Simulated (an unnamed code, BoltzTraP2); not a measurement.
## AlN: band edges, effective masses and transport

Aim: where do the bands of AlN have their extrema, how heavy are electrons and holes, and what Seebeck coefficient follows?

Program: the unnamed code. Level of theory: DFT LDA, scalar-relativistic, plane waves, PAW. Results are calculated unless marked as measured.

The database entry behind the starting cell differs from later determinations by our own check (inner coordinate u about 0.002 short), so it need not match the best structure at ambient conditions.

## (1) Starting point

It takes space group P6_3mc (No. 186, hexagonal). The conventional cell has a = 3.113 Å, b = 3.113 Å, c = 4.981 Å, α = 90.00°, β = 90.00°, γ = 120.00°. Nearest to Al lie 4 N at 1.89 Å. N has 4 Al at 1.89 Å nearest. Farther neighbours and most contacts between anions are not listed.

## (2) A first look on a coarse mesh

A cheap first run: it tells metal from semiconductor and sets the mesh and the occupations of what follows.

input.yaml reads:

```yaml
crystal:
  lattice:
    - [3.113, 0.0, 0.0]
    - [-1.5565, 2.695937, 0.0]
    - [0.0, 0.0, 4.981]
  atoms:
    - { symbol: Al, position: [0.333333, 0.666667, 0.0] }
    - { symbol: Al, position: [0.666667, 0.333333, 0.5] }
    - { symbol: "N", position: [0.333333, 0.666667, 0.38] }
    - { symbol: "N", position: [0.666667, 0.333333, 0.88] }
kpoints:
  mp_grid: { grid: [6, 6, 4] }
hamiltonian:
  xc: lda
scf:
  occupations: { method: gaussian, width: 0.05 }
output:
  forces: true
  stress: true
  eigenvalues: true
```

Started as:

```
dft run input.yaml --threads 4 --pin off --max-ram 9216MiB --backend cpu --events-out ev --progress --plain --runs-dir out
```

Numbers of over 12 decimals in the logs are rounded to 6 here.

The log of the run:

```text
Warning: the atoms were moved onto the symmetric positions of the space group found under crystal.symmetry.tolerance 1.0e-5 (fractional; no operation is sought that the atoms, as they stand in a round, miss by more than twice it, and no atom is moved by as much as it), and the run uses the moved positions. Before a round's move an operation carried an atom to 3.11e-6 Å from where it should land, the largest such dist [...]
Engine: dft, aarch64-unknown-linux-gnu
Pseudopotentials: kind: paw
Pseudopotential: Al, paw, valence charge 3, recommended cutoff 420 eV (normal), Al.paw
Pseudopotential: N, paw, valence charge 5, recommended cutoff 420 eV (normal), N.paw
Functional definition: SPW92
  exchange = slater_x
  correlation = pw_c
Crystal: 4 atoms, lattice volume = 41.803 Å³
Basis set: ecut = 420 eV, 809 PW (Γ)
Bands: 12, of which v1, the nominal top of the filled ones, is band 8 counted from 1 (7 counted from 0)
Symmetry: 12 space group operations
Space group: P63mc (ITA 186), of the structure as read, at distance tolerance 3.5e-5 Å
k-points: 21 of 144 (time reversal used)
Non-local potential: Al, projectors of the file, l = 0: 2, l = 1: 2, l = 2: 1
Non-local potential: N, projectors of the file, l = 0: 2, l = 1: 2, l = 2: 1
PAW form: soft (Blöchl's): semilocal exchange-correlation on the pseudo side does not see the compensation charge
PAW frozen core: Al, regenerated for the run's functional, and the local potential with it (the file was generated under x = pbe(κ = 0.804, μ = 0.219515), c = pbe(β = 0.066725))
PAW frozen core: N, regenerated for the run's functional, and the local potential with it (the file was generated under x = pbe(κ = 0.804, μ = 0.219515), c = pbe(β = 0.066725))
PAW one-centre angular grid: Al, 110 points (default); XC on 64 Gauss nodes
PAW one-centre angular grid: N, 110 points (default); XC on 64 Gauss nodes
Initial density: superposition of atomic densities (neutral atoms: chi_scale 0, normalization atom), corrected by the library's trained network
Initial wavefunctions: pseudopotential atomic-orbital guess
Functional: x = slater, c = lda
SCF iter   1: F=—  HF=-1779.710098 eV  |F-HF|=—  |Δ(HF+E_count)|=         —  Δρ=9.26e-3  dr2=4.13e-2  ethr=1.77e-3  ⟨swp⟩=5.3  Hψ=1623  notcnv=0
preconditioner: auto → none  [insulator: Δε(μ)=4.162 eV  Ē_g=12.889 eV  σ=0.050 eV  W_gap=1.00  n_scr=2 (ndim 8)  ℏωp=23.0 eV  f_vac=0.000  D(μ)=0.00/eV (n_scr^D=0)  ε∞_Penn≈4.2]
SCF iter   2: F=—  HF=-1779.697909 eV  |F-HF|=—  |Δ(HF+E_count)|=   1.22e-2  Δρ=2.48e-3  dr2=1.37e-3  ethr=2.58e-4  ⟨swp⟩=2.9  Hψ=593  notcnv=0
SCF iter   3: F=—  HF=-1779.697385 eV  |F-HF|=—  |Δ(HF+E_count)|=   5.24e-4  Δρ=8.48e-4  dr2=1.32e-4  ethr=8.54e-6  ⟨swp⟩=1.5  Hψ=292  notcnv=0
SCF iter   4: F=—  HF=-1779.697327 eV  |F-HF|=—  |Δ(HF+E_count)|=   5.78e-5  Δρ=2.49e-5  dr2=1.18e-7  ethr=8.23e-7  ⟨swp⟩=2.0  Hψ=390  notcnv=0
SCF iter   5: F=—  HF=-1779.697328 eV  |F-HF|=—  |Δ(HF+E_count)|=   1.07e-6  Δρ=5.31e-6  dr2=7.06e-9  ethr=7.38e-10  ⟨swp⟩=2.0  Hψ=419  notcnv=0
SCF iter   6: F=-1779.697328 eV  HF=-1779.697328 eV  |F-HF|=2.73e-12  |Δ(HF+E_count)|=   2.02e-9  Δρ=5.66e-7  dr2=6.70e-11  ethr=4.41e-11  ⟨swp⟩=2.3  Hψ=822  notcnv=0
SCF 1 converged in 6 iterations: F = -1779.697328 eV  dr2 = 6.70e-11
  greatest PAW one-centre occupation: 0.780 electrons in one spin orbital (limit 2), on the N atom at site 3 (counted from 0), in its partial waves of l = 0
SCF converged after 6 iterations
Free energy (F): -1779.697328 eV
Harris-Foulkes:  -1779.697328 eV  (|F-HF|=2.73e-12)
Internal energy: -1779.697328 eV  (E = F + TS)
E sigma→0 (E₀):  -1779.697328 eV
Fermi energy:    8.942180 eV
--- Per-component energies (eV) ---
  E_band       = 26.260256
  E_kinetic    = 317.478257
  E_local      = -449.514014  (includes V_loc(G=0)·N_el)
  E_nonlocal   = 114.802108
  E_hartree    = 153.848854
  E_xc         = -201.052392
  E_vxc        = -215.005560  (∫ρ·V_xc dr)
  E_paw        = -1123.868568  (= ΣΔE_a)
  E_vpaw       = -49.198486  (= ΣTr[D̂ρ^β])
  E_aug_tail   = 0.000181  (compensation charges beyond the density's cutoff)
  E_ewald      = -591.663276
  E_core_change = 0.271521  (= ΣΔE_core)
  E_smearing   = -0.000000  (= −TS)
  E_closure    = 0.000000  (closes the sum)
  Σ components = -1779.697328   (vs F -1779.697328, Δ=0.00e0)
--- Forces (eV/Å), atoms counted from 1 ---
  atom   1  Al     0.00000000    -0.00000000    -0.11767724
  atom   2  Al     0.00000000     0.00000000    -0.11767724
  atom   3  N     -0.00000000     0.00000000     0.11767606
  atom   4  N      0.00000000    -0.00000000     0.11767606
  max |Σ_I F_I| component: 2.37e-6 eV/Å
--- Stress (GPa, compression-positive) ---
       -5.213077      -0.000000       0.000000
       -0.000000      -5.213077       0.000000
        0.000000       0.000000      -3.555242
  P = ⅓ Tr σ = -4.6605 GPa (-46.605 kbar)
--- Band table (eV; the first three rows and the last of 21) ---
  k-point 0: bands = [... 4 lower, 5.9901, 6.6447, 6.6447, 6.8229, 11.0615, 13.3787, 17.2997, 17.7988]
  k-point 1: bands = [... 4 lower, 6.0812, 6.0812, 6.5439, 6.5439, 11.9918, 13.5108, 16.9644, 17.7704]
  k-point 2: bands = [... 4 lower, 6.3075, 6.3075, 6.3075, 6.3075, 13.2442, 13.2442, 16.9976, 16.9976]
  k-point 20: bands = [... 4 lower, 2.9628, 2.9628, 6.0375, 6.0375, 14.1285, 14.1285, 14.5696, 14.5696]
```

It took 0.43 s on 4 threads of Arm Neoverse V1, shared host; peak memory 0.27 GiB.

A gap read on the k-mesh alone can miss the band edges.

This step gave:

| Property | Result |
| --- | --- |
| free energy | -1779.6973 eV |
| pressure | -4.660 GPa |
| energy per atom | -444.9243 eV |
| volume per atom | 10.45 Å³ |
| VBM k | 0, 0, 0 |
| CBM k | 0, 0, 0 |
| gap on the ground-state mesh | 4.239 eV |
| direct gap on the ground-state mesh | 4.239 eV |

Force by atom:

```
atom  x (eV/Å)  y (eV/Å)  z (eV/Å)   size
 Al1     0.000     0.000    -0.118  0.118
 Al2     0.000     0.000    -0.118  0.118
  N3     0.000     0.000     0.118  0.118
  N4     0.000     0.000     0.118  0.118
```

The cell starts stretched (-4.7 GPa), and the mesh shows a gap of 4.24 eV.

## (3) Run at the given cell

The cell keeps its given size, so that the results do not carry the functional's error in volume. The ions relax in it.

input.yaml, the sections that differ from step 2:

```yaml
kpoints:
  mp_grid: { grid: [9, 9, 6] }
scf:
  occupations: { method: gaussian, width: 0.02 }
output:
  forces: true
  stress: true
  eigenvalues: true
  populations: true
relax:
  adjacent_minimum: "off"
  f_tol: 0.001
  max_steps: 60
# crystal, hamiltonian: as in step 2
```

The log of the run:

```text
[...]
Warning: output.stress: scf.convergence.dr2_threshold = 1e-9 eV (the default of a walk held to its f_tol) is looser than the 4e-10 eV advised for a printed stress (1e-10 eV for each atom of the cell: 4). What an SCF threshold leaves in a stress goes as its square root, and in the free energy as the threshold itself, and one threshold admits the most on a small cell: [figures from the program's tests cut] Every solve  [...]
[...]
Crystal: 4 atoms, lattice volume = 41.803 Å³
Basis set: ecut = 420 eV, 809 PW (Γ)
Bands: 12, of which v1, the nominal top of the filled ones, is band 8 counted from 1 (7 counted from 0)
Symmetry: 12 space group operations
[...]
k-points: 48 of 486 (time reversal used)
[...]
SCF iter   1: F=—  HF=-1779.711591 eV  |F-HF|=—  |Δ(HF+E_count)|=         —  Δρ=9.31e-3  dr2=4.17e-2  ethr=1.77e-3  ⟨swp⟩=6.2  Hψ=3962  notcnv=0
[...]
SCF iter   6: F=-1779.698723 eV  HF=-1779.698723 eV  |F-HF|=2.32e-11  |Δ(HF+E_count)|=   2.71e-9  Δρ=6.53e-7  dr2=9.84e-11  ethr=5.70e-11  ⟨swp⟩=2.2  Hψ=1809  notcnv=0
SCF 1 converged in 6 iterations: F = -1779.698723 eV  dr2 = 9.84e-11
[...]
relax step   1: F+E_penalty+E_count = -1779.69872320 eV  Δ(F+E_penalty+E_count) = +0.000e0 eV  max|allowed force component| = 1.166e-1 eV/Å  Δτ_max = 0.0000 Å  (6 SCF iters, dr2 threshold 1.00e-7 eV, accepted)
[...]
iter 1 solved again at ethr=1.45e-7 eV; its pass at ethr=3.10e-3 eV (dr2=2.32e-5 eV) is discarded
[...]
SCF iter   6: F=-1779.699203 eV  HF=-1779.699203 eV  |F-HF|=4.55e-13  |Δ(HF+E_count)|=  7.73e-12  Δρ=2.89e-8  dr2=1.55e-13  ethr=1.00e-12  ⟨swp⟩=1.0  Hψ=1344  notcnv=0
SCF 2 converged in 6 iterations: F = -1779.699203 eV  dr2 = 1.55e-13
relax step   2: F+E_penalty+E_count = -1779.69920328 eV  Δ(F+E_penalty+E_count) = -4.801e-4 eV  max|allowed force component| = 8.636e-2 eV/Å  Δτ_max = 0.0012 Å  (6 SCF iters, dr2 threshold 8.50e-7 eV, accepted)
SCF iter   1: F=—  HF=-1779.699885 eV  |F-HF|=—  |Δ(HF+E_count)|=         —  Δρ=6.93e-4  dr2=1.97e-4  ethr=1.25e-5  ⟨swp⟩=2.5  Hψ=1947  notcnv=0
[...]
SCF iter   6: F=-1779.699797 eV  HF=-1779.699797 eV  |F-HF|=1.59e-12  |Δ(HF+E_count)|=  7.14e-11  Δρ=8.36e-8  dr2=1.52e-12  ethr=1.51e-12  ⟨swp⟩=1.0  Hψ=1632  notcnv=0
SCF 3 converged in 6 iterations: F = -1779.699797 eV  dr2 = 1.52e-12
relax step   3: F+E_penalty+E_count = -1779.69979729 eV  Δ(F+E_penalty+E_count) = -5.940e-4 eV  max|allowed force component| = 1.977e-3 eV/Å  Δτ_max = 0.0034 Å  (6 SCF iters, dr2 threshold 4.66e-7 eV, accepted)
[...]
relax step   4: F+E_penalty+E_count = -1779.69979729 eV  Δ(F+E_penalty+E_count) = -1.592e-12 eV  max|allowed force component| = 1.978e-3 eV/Å  Δτ_max = 0.0000 Å  (6 SCF iters, accepted)
SCF iter   1: F=—  HF=-1779.699798 eV  |F-HF|=—  |Δ(HF+E_count)|=         —  Δρ=1.69e-5  dr2=1.16e-7  ethr=7.20e-9  ⟨swp⟩=2.0  Hψ=1729  notcnv=0
[...]
SCF iter   7: F=-1779.699798 eV  HF=-1779.699798 eV  |F-HF|=0.00e0  |Δ(HF+E_count)|=    0.00e0  Δρ=4.44e-10  dr2=4.03e-17  ethr=1.00e-12  ⟨swp⟩=1.0  Hψ=1344  notcnv=0
SCF 5 converged in 7 iterations: F = -1779.699798 eV  dr2 = 4.03e-17
relax step   5: F+E_penalty+E_count = -1779.69979761 eV  Δ(F+E_penalty+E_count) = -3.198e-7 eV  max|allowed force component| = 2.175e-5 eV/Å  Δτ_max = 0.0001 Å  (7 SCF iters, accepted)
SCF converged after 7 iterations
Free energy (F): -1779.699798 eV
[...]
Internal energy: -1779.699798 eV  (E = F + TS)
E sigma→0 (E₀):  -1779.699798 eV
Fermi energy:    8.957650 eV
[...]
--- Forces (eV/Å), atoms counted from 1 ---
  atom   1  Al     0.00000000    -0.00000000     0.00002097
  atom   2  Al     0.00000000     0.00000000     0.00002097
  atom   3  N     -0.00000000     0.00000000    -0.00002254
  atom   4  N      0.00000000    -0.00000000    -0.00002254
  max |Σ_I F_I| component: 3.14e-6 eV/Å
--- Stress (GPa, compression-positive) ---
       -4.847951       0.000000       0.000000
        0.000000      -4.847951       0.000000
        0.000000       0.000000      -4.372725
  P = ⅓ Tr σ = -4.6895 GPa (-46.895 kbar)
--- Band table (eV; the first three rows and the last of 48) ---
  k-point 0: bands = [... 4 lower, 5.9764, 6.6310, 6.6310, 6.8522, 11.0631, 13.3840, 17.3212, 17.7949]
  k-point 1: bands = [... 4 lower, 6.0183, 6.2543, 6.5844, 6.5844, 11.5458, 13.4571, 17.1440, 17.7652]
  k-point 2: bands = [... 4 lower, 6.1328, 6.1328, 6.4597, 6.4597, 12.4764, 13.5409, 16.8516, 17.8059]
  k-point 47: bands = [... 4 lower, 2.9548, 2.9548, 6.0510, 6.0510, 14.1383, 14.1383, 14.5513, 14.5513]
--- Relaxed structure (5 steps of the walk, 5 accepted, 0 SCFs on fresh bases) ---
  F+E_penalty+E_count = -1779.69979761 eV   max|allowed force component| = 2.175e-5 eV/Å
  atoms:
    - { symbol: Al, position: [0.333333, 0.666667, -0.000933049] }
    - { symbol: Al, position: [0.666667, 0.333333, 0.499067] }
    - { symbol: N, position: [0.333333, 0.666667, 0.380933] }
    - { symbol: N, position: [0.666667, 0.333333, 0.880933] }
--- Löwdin populations: 4 sites ---
  site symbol       q [e]
     0     Al      1.9326
     1     Al      1.9326
     2      N      6.0035
     3      N      6.0035
  spilling = 0.007985 (of n_electrons = 16.000000)
```

Elapsed: 3.3 s, on 4 threads; peak memory 0.34 GiB; 12 s of CPU time.

Relaxation path:

```csv
step,energy less that of the first step (eV),largest force component (eV/Å)
1,0.0000,0.1166
2,-0.0005,0.0864
3,-0.0011,0.0020
4,-0.0011,0.0020
5,-0.0011,0.0000
```

Forces are held to the 12 operations that the run works with; a distortion that breaks them can't arise in this run.

Numbers from this step:

```
free energy                         : -1779.6998 eV
pressure                            : -4.690 GPa
energy per atom                     : -444.9249 eV
gap on the ground-state mesh        : 4.211 eV
direct gap on the ground-state mesh : 4.211 eV
```

The relaxation ends 0.3 meV an atom lower, with a largest force component of 2.2e-5 eV/Å.

## (4) Band mesh and path

A mesh of 24×24×12 points at fixed density shows where the extrema lie and feeds the interpolation.

input.yaml reads:

```yaml
crystal:
  lattice:
    - [3.1129999527, 0.0, 0.0]
    - [-1.5564999763, 2.695937041, 0.0]
    - [0.0, 0.0, 4.981]
  atoms:
    - { symbol: Al, position: [0.3333333333, 0.6666666667, -0.0009330494] }
    - { symbol: Al, position: [0.6666666667, 0.3333333333, 0.4990669506] }
    - { symbol: "N", position: [0.3333333333, 0.6666666667, 0.3809330494] }
    - { symbol: "N", position: [0.6666666667, 0.3333333333, 0.8809330494] }
kpoints:
  mp_grid: { grid: [9, 9, 6] }
  band_path:
    path:
      - [[0.0, 0.0, 0.0], [0.5, 0.0, 0.0], [0.33333333, 0.33333333, 0.0], [0.0, 0.0, 0.0], [0.0, 0.0, 0.5], [0.5, 0.0, 0.5], [0.33333333, 0.33333333, 0.5], [0.0, 0.0, 0.5]]
      - [[0.5, 0.0, 0.5], [0.5, 0.0, 0.0]]
      - [[0.33333333, 0.33333333, 0.5], [0.33333333, 0.33333333, 0.0]]
    npoints: 8
hamiltonian:
  xc: lda
scf:
  occupations: { method: gaussian, width: 0.01 }
  n_extra_bands: 10
output:
  eigenvalues: true
  boltztrap: { nscf_kmesh: [24, 24, 12] }
checkpoint:
  read: start.run
  write: ck
  compress: false
  write_wavefunctions: false
  write_every: 100000
```

The log of the run:

```text
[...]
Crystal: 4 atoms, lattice volume = 41.803 Å³
Basis set: ecut = 420 eV, 809 PW (Γ)
Bands: 18, of which v1, the nominal top of the filled ones, is band 8 counted from 1 (7 counted from 0)
Symmetry: 12 space group operations
[...]
k-points: 48 of 486 (time reversal used)
[...]
SCF iter   1: F=—  HF=-1779.699798 eV  |F-HF|=—  |Δ(HF+E_count)|=         —  Δρ=2.53e-8  dr2=1.82e-13  ethr=6.51e-9  ⟨swp⟩=3.0  Hψ=7484  notcnv=0
eigensolver tolerance schedule: the retry pair's looser diagonalisation over-reported the residual by 5713470.13 of it (diagonalisation noise at an unbounded share of the residual, at the tolerance the schedule requests for it); recorded, not acted on — ethr = c·dr2/N_el stays at c = 1.0e-1
[...]
SCF iter   6: F=-1779.699798 eV  HF=-1779.699798 eV  |F-HF|=4.55e-13  |Δ(HF+E_count)|=    0.00e0  Δρ=3.45e-9  dr2=3.36e-15  ethr=1.00e-12  ⟨swp⟩=1.0  Hψ=1920  notcnv=0
SCF 1 converged in 6 iterations: F = -1779.699798 eV  dr2 = 3.36e-15
[...]
NSCF: frozen V_eff on 75 k-points
[...]
SCF converged after 6 iterations
Free energy (F): -1779.699798 eV
[...]
Internal energy: -1779.699798 eV  (E = F + TS)
E sigma→0 (E₀):  -1779.699798 eV
Fermi energy:    8.957650 eV
[...]
--- Band table (eV; the first three rows and the last of 48) ---
  k-point 0: bands = [... 4 lower, 5.9764, 6.6310, 6.6310, 6.8522, 11.0631, 13.3840, 17.3212, 17.7949, ... 6 higher]
  k-point 1: bands = [... 4 lower, 6.0183, 6.2543, 6.5844, 6.5844, 11.5458, 13.4571, 17.1440, 17.7652, ... 6 higher]
  k-point 2: bands = [... 4 lower, 6.1328, 6.1328, 6.4597, 6.4597, 12.4764, 13.5409, 16.8516, 17.8059, ... 6 higher]
  k-point 47: bands = [... 4 lower, 2.9548, 2.9548, 6.0510, 6.0510, 14.1383, 14.1383, 14.5513, 14.5513, ... 6 higher]
```

Elapsed: 5.9 s, on 4 threads; peak memory 0.38 GiB; 22 s of CPU time.

The electronic bands at the labelled points (eV, zero at the Fermi level of the run; v1 is the highest filled band, c1 the lowest empty one):

| point | v4 | v3 | v2 | v1 | c1 | c2 | c3 | c4 |
| --- | --- | --- | --- | --- | --- | --- | --- | --- |
| Γ | -2.98 | -2.33 | -2.33 | -2.10 | 2.10 | 4.43 | 8.36 | 8.84 |
| halfway | -4.57 | -3.69 | -2.55 | -2.53 | 4.02 | 5.36 | 5.85 | 7.76 |
| M | -5.48 | -4.21 | -3.90 | -2.81 | 3.56 | 3.58 | 5.97 | 8.01 |
| halfway | -5.22 | -5.14 | -4.00 | -3.65 | 3.29 | 4.88 | 6.63 | 7.80 |
| K | -5.92 | -4.58 | -4.51 | -4.51 | 2.81 | 6.10 | 7.42 | 7.42 |
| halfway | -5.49 | -3.82 | -3.02 | -2.70 | 4.66 | 5.22 | 6.28 | 6.86 |
| Γ | -2.98 | -2.33 | -2.33 | -2.10 | 2.10 | 4.43 | 8.36 | 8.84 |
| halfway | -2.89 | -2.89 | -2.43 | -2.43 | 3.04 | 4.56 | 8.02 | 8.81 |
| A | -2.66 | -2.66 | -2.66 | -2.66 | 4.30 | 4.30 | 8.04 | 8.04 |
| halfway | -3.72 | -3.72 | -3.16 | -3.16 | 4.32 | 4.32 | 7.23 | 7.23 |
| L | -3.59 | -3.59 | -3.48 | -3.48 | 3.09 | 3.09 | 6.97 | 6.97 |
| halfway | -4.88 | -4.88 | -3.04 | -3.04 | 3.94 | 3.94 | 6.93 | 6.93 |
| H | -6.00 | -6.00 | -2.91 | -2.91 | 5.18 | 5.18 | 5.59 | 5.59 |
| halfway | -3.96 | -3.96 | -3.34 | -3.34 | 4.51 | 4.51 | 7.22 | 7.22 |
| A | -2.66 | -2.66 | -2.66 | -2.66 | 4.30 | 4.30 | 8.04 | 8.04 |
| jump to L | -3.59 | -3.59 | -3.48 | -3.48 | 3.09 | 3.09 | 6.97 | 6.97 |
| halfway | -4.69 | -4.04 | -3.32 | -3.06 | 2.85 | 3.66 | 7.06 | 7.20 |
| M | -5.48 | -4.21 | -3.90 | -2.81 | 3.56 | 3.58 | 5.97 | 8.01 |
| jump to H | -6.00 | -6.00 | -2.91 | -2.91 | 5.18 | 5.18 | 5.59 | 5.59 |
| halfway | -6.58 | -5.08 | -3.60 | -3.60 | 3.65 | 5.96 | 6.42 | 6.42 |
| K | -5.92 | -4.58 | -4.51 | -4.51 | 2.81 | 6.10 | 7.42 | 7.42 |

The electronic bands as a text plot (rows in eV, shown from -7.8 to 5.6 only):

```
    5.3 | +++      +    +++ +                  +             +
    4.8 |+   +           ++  +  ++  ++        + +  ++++      +
    4.2 |   +++   +     +  +  ++  ++  +      +   ++    ++     +
    3.6 |  +  +++++    +         +     ++   +            ++++
    3.1 | +        ++ +     +   +        +++              ++   ++
    2.5 |+           +       + +                         +
    2.0 |                     +
    1.4 |
    0.9 |
    0.3 |
   -0.2 |
   -0.8 |
   -1.4 |
   -1.9 |*                   **
   -2.5 |******          ***********                   **
   -3.0 |**  *****      *** ****** ****     ******* **** *****
   -3.6 | ***  *  *    ******   **   *******       ***   ***  *
   -4.1 |    ******** ***   *                      *     ****  *
   -4.7 |  **     * **     *      *         *     *       *    **
   -5.2 |    *  ****  ** **        **        *   *     **  ** *
   -5.8 |   * **   ******            *        ***   ***      *  *
   -6.4 |    ******   ***             *            *       *****
   -6.9 |                              *      *****       *  **
   -7.5 |                               ******           *
         Γ      M    K        Γ   A       L    H       A|L M|H  K
```

The path shows a direct gap of 4.21 eV (valence top at Γ, conduction bottom at Γ).

(Part 1 of 3 ends here.)

[Launcher and loader lines and one remark on files are left out of these logs.]

[Logs are printed without paths, hosts, clocks, repeated set-up lines and the standing remarks that a program may print on its own settings, such as how far it seeks lower states.]

[Hosts, paths, dates, database ids (printed as entryN), source tags and the programs' standing remarks are cut or masked in the printed files.]
